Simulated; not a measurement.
## Charge state 0 of V_P in BP (F-43m)

How does the lattice of BP (F-43m) respond to V_P at charge 0, and which states lie at the filling edge? The model is a cell of 64 host atoms with 1 P taken out.

Calculated with an electronic-structure code; plane-wave PAW DFT, HSE06; relaxation and single points of a defect supercell.

In doubt: the hybrid run may have settled on a false gap or state, so the values of those runs are not to be relied on; a hybrid run on one k-point, which bears on gaps, levels and energies.

### 1. The structure

The cell holds 63 atoms: 32 B and 31 P. Cell: a = 9.040 Å, b = 9.040 Å, c = 9.040 Å, α = 90.0°, β = 90.0°, γ = 90.0°. It derives from BP (space group F-43m). Nearest the centre at fractional (0.375, 0.375, 0.375): B11 at 1.96 Å, B18 at 1.96 Å, B33 at 1.96 Å, B56 at 1.96 Å, P7 at 3.20 Å, P6 at 3.20 Å, P5 at 3.20 Å, P13 at 3.20 Å.

Screening for the image-charge correction: ε∞ = 9.30, ε0 = 9.45, computed on the host (DFPT, PBEsol, on the LDA cell), and a cell off the functional's own equilibrium shifts the ionic part.

The cell's shortest repeat is 9.0 Å.

The total moment is held at 1 μB.

### 2. Relaxing the atoms, HSE06

Each atom starts 0.05 Å or so off its site in a random direction: a symmetric start keeps its symmetry, and would miss off-centre moves and Jahn–Teller distortions. Forces are taken at the zone centre alone. The electron count is odd, so at least one spin is unpaired; this run locks the moment at 1 μB.

The input, q0_M1.relax_smeared/input.yaml:

```yaml
crystal:
  lattice:
    - [9.0403784, 0.0, 0.0]
    - [0.0, 0.0, -9.0403784]
    - [0.0, 9.0403784, 0.0]
  atoms:
    - { symbol: B, position: [0.0, 0.0, 0.0] }
    - { symbol: B, position: [0.0, 0.25, 0.25] }
    - { symbol: B, position: [0.25, 0.0, 0.25] }
    - { symbol: B, position: [0.25, 0.25, 0.0] }
    - { symbol: P, position: [0.125, 0.125, 0.375] }
    - { symbol: P, position: [0.125, 0.375, 0.125] }
    - { symbol: P, position: [0.375, 0.125, 0.125] }
    - { symbol: B, position: [0.0, 0.0, 0.5] }
    - { symbol: B, position: [0.0, 0.25, 0.75] }
    - { symbol: B, position: [0.25, 0.0, 0.75] }
    - { symbol: B, position: [0.25, 0.25, 0.5] }
    - { symbol: P, position: [0.125, 0.125, 0.875] }
    - { symbol: P, position: [0.125, 0.375, 0.625] }
    - { symbol: P, position: [0.375, 0.125, 0.625] }
    - { symbol: P, position: [0.375, 0.375, 0.875] }
    - { symbol: B, position: [0.0, 0.5, 0.0] }
    - { symbol: B, position: [0.0, 0.75, 0.25] }
    - { symbol: B, position: [0.25, 0.5, 0.25] }
    - { symbol: B, position: [0.25, 0.75, 0.0] }
    - { symbol: P, position: [0.125, 0.625, 0.375] }
    - { symbol: P, position: [0.125, 0.875, 0.125] }
    - { symbol: P, position: [0.375, 0.625, 0.125] }
    - { symbol: P, position: [0.375, 0.875, 0.375] }
    - { symbol: B, position: [0.0, 0.5, 0.5] }
    - { symbol: B, position: [0.0, 0.75, 0.75] }
    - { symbol: B, position: [0.25, 0.5, 0.75] }
    - { symbol: B, position: [0.25, 0.75, 0.5] }
    - { symbol: P, position: [0.125, 0.625, 0.875] }
    - { symbol: P, position: [0.125, 0.875, 0.625] }
    - { symbol: P, position: [0.375, 0.625, 0.625] }
    - { symbol: P, position: [0.375, 0.875, 0.875] }
    - { symbol: B, position: [0.5, 0.0, 0.0] }
    - { symbol: B, position: [0.5, 0.25, 0.25] }
    - { symbol: B, position: [0.75, 0.0, 0.25] }
    - { symbol: B, position: [0.75, 0.25, 0.0] }
    - { symbol: P, position: [0.625, 0.125, 0.375] }
    - { symbol: P, position: [0.625, 0.375, 0.125] }
    - { symbol: P, position: [0.875, 0.125, 0.125] }
    - { symbol: P, position: [0.875, 0.375, 0.375] }
    - { symbol: B, position: [0.5, 0.0, 0.5] }
    - { symbol: B, position: [0.5, 0.25, 0.75] }
    - { symbol: B, position: [0.75, 0.0, 0.75] }
    - { symbol: B, position: [0.75, 0.25, 0.5] }
    - { symbol: P, position: [0.625, 0.125, 0.875] }
    - { symbol: P, position: [0.625, 0.375, 0.625] }
    - { symbol: P, position: [0.875, 0.125, 0.625] }
    - { symbol: P, position: [0.875, 0.375, 0.875] }
    - { symbol: B, position: [0.5, 0.5, 0.0] }
    - { symbol: B, position: [0.5, 0.75, 0.25] }
    - { symbol: B, position: [0.75, 0.5, 0.25] }
    - { symbol: B, position: [0.75, 0.75, 0.0] }
    - { symbol: P, position: [0.625, 0.625, 0.375] }
    - { symbol: P, position: [0.625, 0.875, 0.125] }
    - { symbol: P, position: [0.875, 0.625, 0.125] }
    - { symbol: P, position: [0.875, 0.875, 0.375] }
    - { symbol: B, position: [0.5, 0.5, 0.5] }
    - { symbol: B, position: [0.5, 0.75, 0.75] }
    - { symbol: B, position: [0.75, 0.5, 0.75] }
    - { symbol: B, position: [0.75, 0.75, 0.5] }
    - { symbol: P, position: [0.625, 0.625, 0.875] }
    - { symbol: P, position: [0.625, 0.875, 0.625] }
    - { symbol: P, position: [0.875, 0.625, 0.625] }
    - { symbol: P, position: [0.875, 0.875, 0.875] }
  host:
    repeats: [2, 2, 2]
    atoms:
      - { symbol: B, position: [0.0, 0.0, 0.0] }
      - { symbol: B, position: [0.0, 0.5, 0.5] }
      # ... 6 more atoms of the perfect host
basis:
  ecutwfc: 420
  xc_grid: 2
hamiltonian:
  xc: hse06
kpoints:
  mp_grid: { grid: [1, 1, 1] }
magnetization:
  spin_polarized: true
  initial_magnetization: 1
  spin_locking: { lock_magnetization: hard }
scf:
  occupations: { method: fermi_dirac, width: 0.01 }
  max_iter: 60
output:
  forces: true
  charged_corrections:
    epsilon: 9.3
    static_epsilon: 9.45
    defect_position: [0.375, 0.375, 0.375]
relax:
  f_tol: 0.01
  max_steps: 80
  random_displacement: { amplitude: 0.05, seed: 5147 }
checkpoint:
  write: "../q0_M1.relax_smeared.run"
  compress: false
  write_wavefunctions: true
  write_every: 100000
```

The run is started by

```
$ dft run input.yaml --threads 4 --pin off --max-ram 11304MiB --backend cpu --events-out ev --progress --plain --runs-dir out
```

Numbers of over 12 decimals in the logs are rounded to 6 here.

The log of the run:

```text
[... repeated set-up lines and file paths are left out, and long positions are rounded to six places ...]
exact exchange: scf.exx.singularity resolves to wigner_seitz, which cuts the screened interaction at the faces of the exchange supercell's Wigner-Seitz cell, so that each pair interacts once, at the shortest of its separations (the periodic images that this [...]
Engine: dft, aarch64-unknown-linux-gnu
Pseudopotentials: kind: paw
Pseudopotential: B, paw, valence charge 3, recommended cutoff 420 eV (normal), B.paw
Pseudopotential: P, paw, valence charge 5, recommended cutoff 420 eV (normal), P.paw
Functional definition: HSE06
  parameter a = 0.25
  parameter omega = 0.11/bohr
  exchange = pbe_x - a*pbe_x_sr(omega) + a*exact_x_sr(omega)
  correlation = pbe_c
Crystal: 63 atoms, lattice volume = 738.856 Å³
Basis set: ecut = 420 eV, 14411 PW (Γ), exchange–correlation on 128×128×128 points (8 copies of the dense FFT grid, shifted against one another)
Bands: 189, of which v1, the nominal top of the filled ones, is band 126 counted from 1 (125 counted from 0)
Symmetry: 1 space group operations
k-points: 1
Non-local potential: B, projectors of the file, l = 0: 2, l = 1: 2, l = 2: 1
Non-local potential: P, projectors of the file, l = 0: 2, l = 1: 2, l = 2: 2
PAW form: soft (Blöchl's): semilocal exchange-correlation on the pseudo side does not see the compensation charge
PAW frozen core: B, regenerated for the run's functional, and the local potential with it (the file was generated under x = pbe(κ = 0.804, μ = 0.219515), c = pbe(β = 0.066725))
PAW frozen core: P, regenerated for the run's functional, and the local potential with it (the file was generated under x = pbe(κ = 0.804, μ = 0.219515), c = pbe(β = 0.066725))
PAW one-centre angular grid: B, 110 points (default); XC on 64 Gauss nodes
PAW one-centre angular grid: P, 110 points (default); XC on 64 Gauss nodes
Initial density: superposition of atomic densities (chi_scale 0.1, normalization cell)
Starting moments: Σ|m| = 1 μB on 63 of 63 sites
Initial wavefunctions: pseudopotential atomic-orbital guess
Functional: x = pbe(κ = 0.804, μ = 0.219515), c = pbe(β = 0.066725), warm-up for x = pbe(κ = 0.804, μ = 0.219515) + 0.25 (exact − pbe) at short range (hse, ω = 0.207870 Å⁻¹), c = pbe(β = 0.066725); [...]
iter 1 solved again at ethr=2.79e-2 eV; its pass at ethr=1.00e-1 eV (dr2=7.01e1 eV) is discarded
SCF iter   1: F=—  HF=-28451.854999 eV  |F-HF|=—  |Δ(HF+E_count)|=         —  Δρ=4.68e-2 (↑4.68e-2 ↓4.68e-2)  dr2=6.99e1  dr2_m=6.22e-2  M=1.000 μB ∫|m|=1.005 μB  β_m=0.30  ethr=2.79e-2  ⟨swp⟩=2.0  Hψ=2207  notcnv=0
preconditioner: auto → none  [insulator: Δε(μ)=0.066 eV  Ē_g=10.882 eV  σ=0.010 eV  W_gap=0.93  n_scr=146 (ndim 8)  ℏωp=21.6 eV  f_vac=0.000  D(μ)=6.85/eV (n_scr^D=26)]
SCF iter   2: F=—  HF=-28433.807259 eV  |F-HF|=—  |Δ(HF+E_count)|=    1.80e1  Δρ=2.59e-2 (↑2.59e-2 ↓2.50e-2)  dr2=1.82e1  dr2_m=7.55e-2  M=1.000 μB ∫|m|=1.026 μB  β_m=0.42  ethr=2.78e-2  ⟨swp⟩=2.0  Hψ=756  notcnv=0
SCF iter   3: F=—  HF=-28433.403250 eV  |F-HF|=—  |Δ(HF+E_count)|=   4.04e-1  Δρ=1.52e-2 (↑1.52e-2 ↓1.30e-2)  dr2=2.49e1  dr2_m=3.43e-2  M=1.000 μB ∫|m|=1.049 μB  β_m=0.33  ethr=7.24e-3  ⟨swp⟩=7.0  Hψ=1128  notcnv=0
SCF iter   4: F=—  HF=-28429.461134 eV  |F-HF|=—  |Δ(HF+E_count)|=    3.94e0  Δρ=9.33e-3 (↑9.33e-3 ↓7.20e-3)  dr2=2.49e0  dr2_m=4.53e-2  M=1.000 μB ∫|m|=1.062 μB  β_m=0.41  ethr=7.24e-3  ⟨swp⟩=6.0  Hψ=1038  notcnv=0
SCF iter   5: F=—  HF=-28429.726042 eV  |F-HF|=—  |Δ(HF+E_count)|=   2.65e-1  Δρ=6.54e-3 (↑6.54e-3 ↓5.04e-3)  dr2=3.77e0  dr2_m=1.06e-2  M=1.000 μB ∫|m|=1.046 μB  β_m=0.33  ethr=9.91e-4  ⟨swp⟩=7.0  Hψ=1123  notcnv=0  defer=2
SCF iter   6: F=—  HF=-28429.262966 eV  |F-HF|=—  |Δ(HF+E_count)|=   4.63e-1  Δρ=6.39e-3 (↑6.39e-3 ↓2.06e-3)  dr2=1.30e0  dr2_m=4.52e-2  M=1.000 μB ∫|m|=1.113 μB  β_m=0.28  ethr=9.91e-4  ⟨swp⟩=7.0  Hψ=1018  notcnv=0  defer=2
SCF iter   7: F=—  HF=-28429.160770 eV  |F-HF|=—  |Δ(HF+E_count)|=   1.02e-1  Δρ=2.83e-3 (↑2.83e-3 ↓1.12e-3)  dr2=3.67e-1  dr2_m=8.40e-3  M=1.000 μB ∫|m|=1.085 μB  β_m=0.22  ethr=5.19e-4  ⟨swp⟩=5.0  Hψ=830  notcnv=0
SCF iter   8: F=—  HF=-28429.134398 eV  |F-HF|=—  |Δ(HF+E_count)|=   2.64e-2  Δρ=2.01e-3 (↑2.01e-3 ↓7.99e-4)  dr2=1.06e-1  dr2_m=5.24e-3  M=1.000 μB ∫|m|=1.082 μB  β_m=0.32  ethr=1.46e-4  ⟨swp⟩=4.5  Hψ=809  notcnv=0
SCF iter   9: F=—  HF=-28429.135627 eV  |F-HF|=—  |Δ(HF+E_count)|=   1.23e-3  Δρ=2.58e-3 (↑2.58e-3 ↓5.87e-4)  dr2=1.79e-1  dr2_m=9.03e-3  M=1.000 μB ∫|m|=1.101 μB  β_m=0.33  ethr=4.22e-5  ⟨swp⟩=6.0  Hψ=927  notcnv=0  defer=2
SCF iter  10: F=—  HF=-28429.129491 eV  |F-HF|=—  |Δ(HF+E_count)|=   6.14e-3  Δρ=1.11e-3 (↑1.11e-3 ↓3.57e-4)  dr2=2.99e-2  dr2_m=1.95e-3  M=1.000 μB ∫|m|=1.103 μB  β_m=0.37  ethr=4.22e-5  ⟨swp⟩=3.5  Hψ=760  notcnv=0  defer=2
SCF iter  11: F=—  HF=-28429.131617 eV  |F-HF|=—  |Δ(HF+E_count)|=   2.13e-3  Δρ=9.07e-4 (↑9.07e-4 ↓3.12e-4)  dr2=2.40e-2  dr2_m=1.31e-3  M=1.000 μB ∫|m|=1.107 μB  β_m=0.28  ethr=1.19e-5  ⟨swp⟩=6.0  Hψ=947  notcnv=0  defer=2
SCF iter  12: F=—  HF=-28429.130938 eV  |F-HF|=—  |Δ(HF+E_count)|=   6.79e-4  Δρ=6.66e-4 (↑6.66e-4 ↓1.99e-4)  dr2=9.51e-3  dr2_m=9.38e-4  M=1.000 μB ∫|m|=1.117 μB  β_m=0.30  ethr=9.54e-6  ⟨swp⟩=3.0  Hψ=661  notcnv=0  defer=2
SCF iter  13: F=—  HF=-28429.131289 eV  |F-HF|=—  |Δ(HF+E_count)|=   3.51e-4  Δρ=2.63e-4 (↑2.63e-4 ↓1.67e-4)  dr2=1.00e-3  dr2_m=2.55e-4  M=1.000 μB ∫|m|=1.128 μB  β_m=0.28  ethr=3.79e-6  ⟨swp⟩=6.0  Hψ=874  notcnv=0  defer=2
SCF iter  14: F=—  HF=-28429.131818 eV  |F-HF|=—  |Δ(HF+E_count)|=   5.29e-4  Δρ=3.64e-4 (↑3.64e-4 ↓1.33e-4)  dr2=1.50e-3  dr2_m=3.80e-4  M=1.000 μB ∫|m|=1.141 μB  β_m=0.28  ethr=4.00e-7  ⟨swp⟩=4.5  Hψ=666  notcnv=0  defer=1
SCF iter  15: F=—  HF=-28429.132610 eV  |F-HF|=—  |Δ(HF+E_count)|=   7.92e-4  Δρ=2.25e-4 (↑2.25e-4 ↓1.08e-4)  dr2=4.90e-4  dr2_m=1.66e-4  M=1.000 μB ∫|m|=1.158 μB  β_m=0.28  ethr=4.00e-7  ⟨swp⟩=4.5  Hψ=803  notcnv=0  defer=1
SCF iter  16: F=—  HF=-28429.133235 eV  |F-HF|=—  |Δ(HF+E_count)|=   6.25e-4  Δρ=3.70e-4 (↑3.70e-4 ↓9.80e-5)  dr2=2.79e-3  dr2_m=2.97e-4  M=1.000 μB ∫|m|=1.178 μB  β_m=0.08  ethr=1.95e-7  ⟨swp⟩=4.5  Hψ=868  notcnv=0  defer=1  recentre
SCF iter  17: F=—  HF=-28429.133023 eV  |F-HF|=—  |Δ(HF+E_count)|=   2.12e-4  Δρ=1.52e-4 (↑1.52e-4 ↓9.60e-5)  dr2=6.53e-5  dr2_m=9.49e-5  M=1.000 μB ∫|m|=1.167 μB  β_m=0.20  ethr=1.95e-7  ⟨swp⟩=4.5  Hψ=658  notcnv=0  defer=1
SCF iter  18: F=—  HF=-28429.133461 eV  |F-HF|=—  |Δ(HF+E_count)|=   4.39e-4  Δρ=1.54e-4 (↑1.54e-4 ↓7.59e-5)  dr2=1.51e-4  dr2_m=8.07e-5  M=1.000 μB ∫|m|=1.187 μB  β_m=0.33  ethr=2.60e-8  ⟨swp⟩=5.0  Hψ=970  notcnv=0
[...]
SCF iter   2: F=—  HF=-28452.572888 eV  |F-HF|=—  |Δ(HF+E_count)|=   2.76e-4  Δρ=6.10e-5 (↑6.10e-5 ↓5.09e-5)  dr2=7.02e-5  dr2_m=6.03e-6  M=1.000 μB ∫|m|=1.737 μB  β_m=0.42  ethr=2.74e-8  ⟨swp⟩=4.0  Hψ=859  notcnv=0
SCF iter   3: F=—  HF=-28452.572886 eV  |F-HF|=—  |Δ(HF+E_count)|=   2.60e-6  Δρ=3.44e-5 (↑3.44e-5 ↓3.22e-5)  dr2=1.65e-5  dr2_m=3.06e-6  M=1.000 μB ∫|m|=1.738 μB  β_m=0.49  ethr=2.62e-8  ⟨swp⟩=4.5  Hψ=690  notcnv=0
SCF iter   4: F=—  HF=-28452.572889 eV  |F-HF|=—  |Δ(HF+E_count)|=   3.78e-6  Δρ=3.39e-5 (↑3.39e-5 ↓1.44e-5)  dr2=2.84e-5  dr2_m=2.66e-6  M=1.000 μB ∫|m|=1.738 μB  β_m=0.44  ethr=6.37e-9  ⟨swp⟩=4.0  Hψ=754  notcnv=0
SCF iter   5: F=—  HF=-28452.572891 eV  |F-HF|=—  |Δ(HF+E_count)|=   1.86e-6  Δρ=2.36e-5 (↑2.36e-5 ↓1.05e-5)  dr2=4.13e-6  dr2_m=1.63e-6  M=1.000 μB ∫|m|=1.738 μB  β_m=0.72  ethr=6.37e-9  ⟨swp⟩=3.5  Hψ=704  notcnv=0
SCF iter   6: F=—  HF=-28452.572895 eV  |F-HF|=—  |Δ(HF+E_count)|=   4.13e-6  Δρ=1.29e-5 (↑1.29e-5 ↓7.89e-6)  dr2=4.44e-6  dr2_m=5.86e-7  M=1.000 μB ∫|m|=1.738 μB  β_m=0.75  ethr=1.22e-9  ⟨swp⟩=4.5  Hψ=815  notcnv=0
SCF iter   7: F=—  HF=-28452.572898 eV  |F-HF|=—  |Δ(HF+E_count)|=   2.46e-6  Δρ=8.20e-6 (↑8.20e-6 ↓4.73e-6)  dr2=1.85e-6  dr2_m=2.15e-7  M=1.000 μB ∫|m|=1.738 μB  β_m=0.68  ethr=1.22e-9  ⟨swp⟩=4.0  Hψ=805  notcnv=0
SCF iter   8: F=—  HF=-28452.572899 eV  |F-HF|=—  |Δ(HF+E_count)|=   1.02e-6  Δρ=4.73e-6 (↑4.73e-6 ↓3.21e-6)  dr2=3.53e-7  dr2_m=8.70e-8  M=1.000 μB ∫|m|=1.738 μB  β_m=0.72  ethr=6.05e-10  ⟨swp⟩=4.0  Hψ=813  notcnv=0
SCF iter   9: F=—  HF=-28452.572900 eV  |F-HF|=—  |Δ(HF+E_count)|=   1.07e-6  Δρ=4.24e-6 (↑4.24e-6 ↓1.71e-6)  dr2=1.03e-6  dr2_m=3.60e-8  M=1.000 μB ∫|m|=1.738 μB  β_m=0.62  ethr=9.39e-11  ⟨swp⟩=5.0  Hψ=953  notcnv=0  recentre
SCF iter  10: F=—  HF=-28452.572900 eV  |F-HF|=—  |Δ(HF+E_count)|=   2.25e-7  Δρ=1.87e-6 (↑1.87e-6 ↓1.23e-6)  dr2=2.22e-7  dr2_m=8.25e-9  M=1.000 μB ∫|m|=1.738 μB  β_m=0.57  ethr=9.39e-11  ⟨swp⟩=4.0  Hψ=933  notcnv=0
iter 11 solved again at ethr=3.32e-12 eV; its pass at ethr=7.77e-11 eV (dr2=8.34e-9 eV) is discarded
SCF iter  11: F=-28452.572900 eV  HF=-28452.572900 eV  |F-HF|=1.53e-10  |Δ(HF+E_count)|=   1.73e-8  Δρ=9.03e-7 (↑9.03e-7 ↓6.06e-7)  dr2=8.92e-9  dr2_m=3.27e-9  M=1.000 μB ∫|m|=1.738 μB  ethr=3.32e-12  ⟨swp⟩=2.0  Hψ=1471  notcnv=0
SCF 18 converged in 11 iterations: F = -28452.572900 eV  dr2 = 8.92e-9
hybrid outer 1: dexx = +5.009e-4 eV, tail = 6.27e-8 eV
SCF iter   1: F=—  HF=-28452.572899 eV  |F-HF|=—  |Δ(HF+E_count)|=         —  Δρ=1.09e-6 (↑1.09e-6 ↓6.43e-7)  dr2=1.63e-8  dr2_m=4.03e-9  M=1.000 μB ∫|m|=1.738 μB  β_m=0.30  ethr=3.98e-10  ⟨swp⟩=10.5  Hψ=1205  notcnv=0
SCF iter   2: F=-28452.572899 eV  HF=-28452.572899 eV  |F-HF|=2.33e-9  |Δ(HF+E_count)|=  6.88e-10  Δρ=7.31e-7 (↑7.31e-7 ↓4.92e-7)  dr2=3.34e-9  dr2_m=2.17e-9  M=1.000 μB ∫|m|=1.738 μB  ethr=6.42e-12  ⟨swp⟩=3.0  Hψ=678  notcnv=0
SCF 19 converged in 2 iterations: F = -28452.572899 eV  dr2 = 3.34e-9
  Residual-converged pass: ⟨swp⟩=2.0  Hψ=386  notcnv=0  max |occ|·‖R‖ = 6.5e-6 eV (tolerance 6.7e-6 eV)  dr2=3.34e-9  dr2_m=2.17e-9  dr2_onsite=1.20e-10  max |Δocc| = 5.4e-25
hybrid outer 2: dexx = +1.169e-9 eV, tail = 1.13e-8 eV, Δε = 8.93e-6 eV (about 9.51e-6 eV left of the loop's levels), ΔF = 1.71e-4 eV/Å (tail 1.95e-4)
the filled states extend beyond the cell (their overlap across the Brillouin zone is 0.342, against 0 in a metal and nearly 1 for localised states). With one k-point a hybrid's gap, moments and forces can then be wrong. [...]
this state was not tested for a lower state beside it, because the functional holds exact exchange (a hybrid, or Hartree-Fock), whose exchange loop this test does not read (fock_operator); [...]
relax step   8: F+E_penalty+E_count = -28452.57289941 eV  Δ(F+E_penalty+E_count) = -4.134e-5 eV  max|allowed force component| = 2.663e-3 eV/Å  Δτ_max = 0.0029 Å  (13 SCF iters, accepted)
hybrid SCF converged: 2 outer / 13 inner (+0 warm-up), last move |dexx| = 1.17e-9 eV, tail = 1.13e-8 eV
Magnetization: 1.0000 μB (126.0000 up, 125.0000 down)
Absolute magnetization: 1.7446 μB (∫|ρ↑−ρ↓|, with the PAW one-centre terms)
Spin contamination: 0.0966 ħ² per cell (⟨S²⟩ above its minimum at these occupations)
Per-site moments (μB) at R_I (Å): [(-0.000321049, 0.807737), (0.00270605, 0.804277), (0.00276455, 0.804485), [... 60 left out ...]
Free energy (F): -28452.572899 eV
Harris-Foulkes:  -28452.572899 eV  (|F-HF|=2.33e-9)
Internal energy: -28452.572899 eV  (E = F + TS)
E sigma→0 (E₀):  -28452.572899 eV
Fermi energy:    10.348465 (↑ 10.365135, ↓ 9.544802) eV
--- Per-component energies (eV) ---
  E_band       = 392.439475
  E_kinetic    = 3844.016305
  E_local      = -2372.159251  (includes V_loc(G=0)·N_el)
  E_nonlocal   = 1385.949816
  E_hartree    = 642.428571
  E_xc         = -2430.587973
  E_vxc        = -2563.511425  (∫ρ·V_xc dr)
  E_exx        = -432.416583  (= α·E_x^exact, valence–valence)
  E_paw        = -20298.231855  (= ΣΔE_a)
  E_vpaw       = -321.879985  (= ΣTr[D̂ρ^β])
  E_aug_tail   = 0.000019  (compensation charges beyond the density's cutoff)
  E_ewald      = -8788.824925
  E_core_change = -2.747023  (= ΣΔE_core)
  E_smearing   = -0.000000  (= −TS)
  E_closure    = -0.000000  (closes the sum)
  Σ components = -28452.572899   (vs F -28452.572899, Δ=0.00e0)
--- Forces (eV/Å), atoms counted from 1 ---
  atom   1  B     -0.00041301    -0.00049932     0.00029058
  atom   2  B      0.00064901    -0.00047312     0.00021357
  [... 2 atoms left out ...]
  atom   5  P      0.00035808     0.00040648     0.00030105
  atom   6  P      0.00039854    -0.00044612     0.00009106
  [... 4 atoms left out ...]
  atom  11  B     -0.00051177    -0.00043418     0.00129332
  [... 1 atom left out ...]
  atom  13  P      0.00075158    -0.00049670    -0.00139034
  atom  14  P      0.00055433     0.00012864    -0.00010315
  [... 3 atoms left out ...]
  atom  18  B     -0.00015619    -0.00015860     0.00012413
  [... 3 atoms left out ...]
  atom  22  P      0.00000067    -0.00059968     0.00005363
  [... 7 atoms left out ...]
  atom  30  P     -0.00099513     0.00053927    -0.00017920
  [... 2 atoms left out ...]
  atom  33  B      0.00185927     0.00132633     0.00059314
  [... 22 atoms left out ...]
  atom  56  B      0.00174695    -0.00159939    -0.00029984
  [... 7 atoms left out ...]
  max |Σ_I F_I| component: 1.02e-5 eV/Å
--- Band table (eV) ---
  k-point 0 ↑: bands = ["-8.4312", "-6.8663", "-6.8538", "-6.8459", [... 163 left out ...] "14.9085", "14.9087", "14.9291", "15.0581"]
  k-point 0 ↓: bands = ["-8.4186", "-6.8603", "-6.8561", "-6.8362", [... 163 left out ...] "14.9360", "14.9461", "14.9485", "15.0676"]
  guard bands above this table: 18 of the run's 189 bands. The solve was not asked for them (output.publish_guard_bands: true or output.eigenvalues: true publishes all)
--- Relaxed structure (8 steps of the walk, 8 accepted, 0 SCFs on fresh bases) ---
  F+E_penalty+E_count = -28452.57289941 eV   max|allowed force component| = 2.663e-3 eV/Å
  atoms:
    - { symbol: B, position: [-9.316191011984082e-6, 0.000446, 0.000814] }
    - { symbol: B, position: [-0.000112, 0.250747, 0.251120] }
    [... 2 atoms left out ...]
    - { symbol: P, position: [0.126723, 0.126571, 0.373626] }
    - { symbol: P, position: [0.126721, 0.373252, 0.126937] }
    [... 4 atoms left out ...]
    - { symbol: B, position: [0.238421, 0.238934, 0.512388] }
    [... 1 atom left out ...]
    - { symbol: P, position: [0.126713, 0.377674, 0.624744] }
    - { symbol: P, position: [0.377674, 0.126802, 0.624494] }
    [... 3 atoms left out ...]
    - { symbol: B, position: [0.238410, 0.512022, 0.239286] }
    [... 3 atoms left out ...]
    - { symbol: P, position: [0.377675, 0.624125, 0.127169] }
    [... 7 atoms left out ...]
    - { symbol: P, position: [0.375653, 0.626058, 0.626431] }
    [... 2 atoms left out ...]
    - { symbol: B, position: [0.510693, 0.237431, 0.237784] }
    [... 22 atoms left out ...]
    - { symbol: B, position: [0.510672, 0.513497, 0.513885] }
    [... 7 atoms left out ...]
```

The job ended after 10 min (4 threads of Arm Neoverse V2, shared host; peak memory 2 GiB; 39 min of CPU time).

[end of part 1 of 2]

[Logs are printed without paths, hosts, clocks, repeated set-up lines and the standing remarks that a program may print on its own settings, such as how far it seeks lower states.]

[Hosts, paths, dates, database ids (printed as entryN), source tags and the programs' standing remarks are cut or masked in the printed files.]

[A defect's name tells the site on which it was built; relaxed atoms can leave that site.]

[For some hosts the program warned that the k-mesh of the response run may be too coarse for force constants and the static dielectric constant; such warnings are not shown here.]
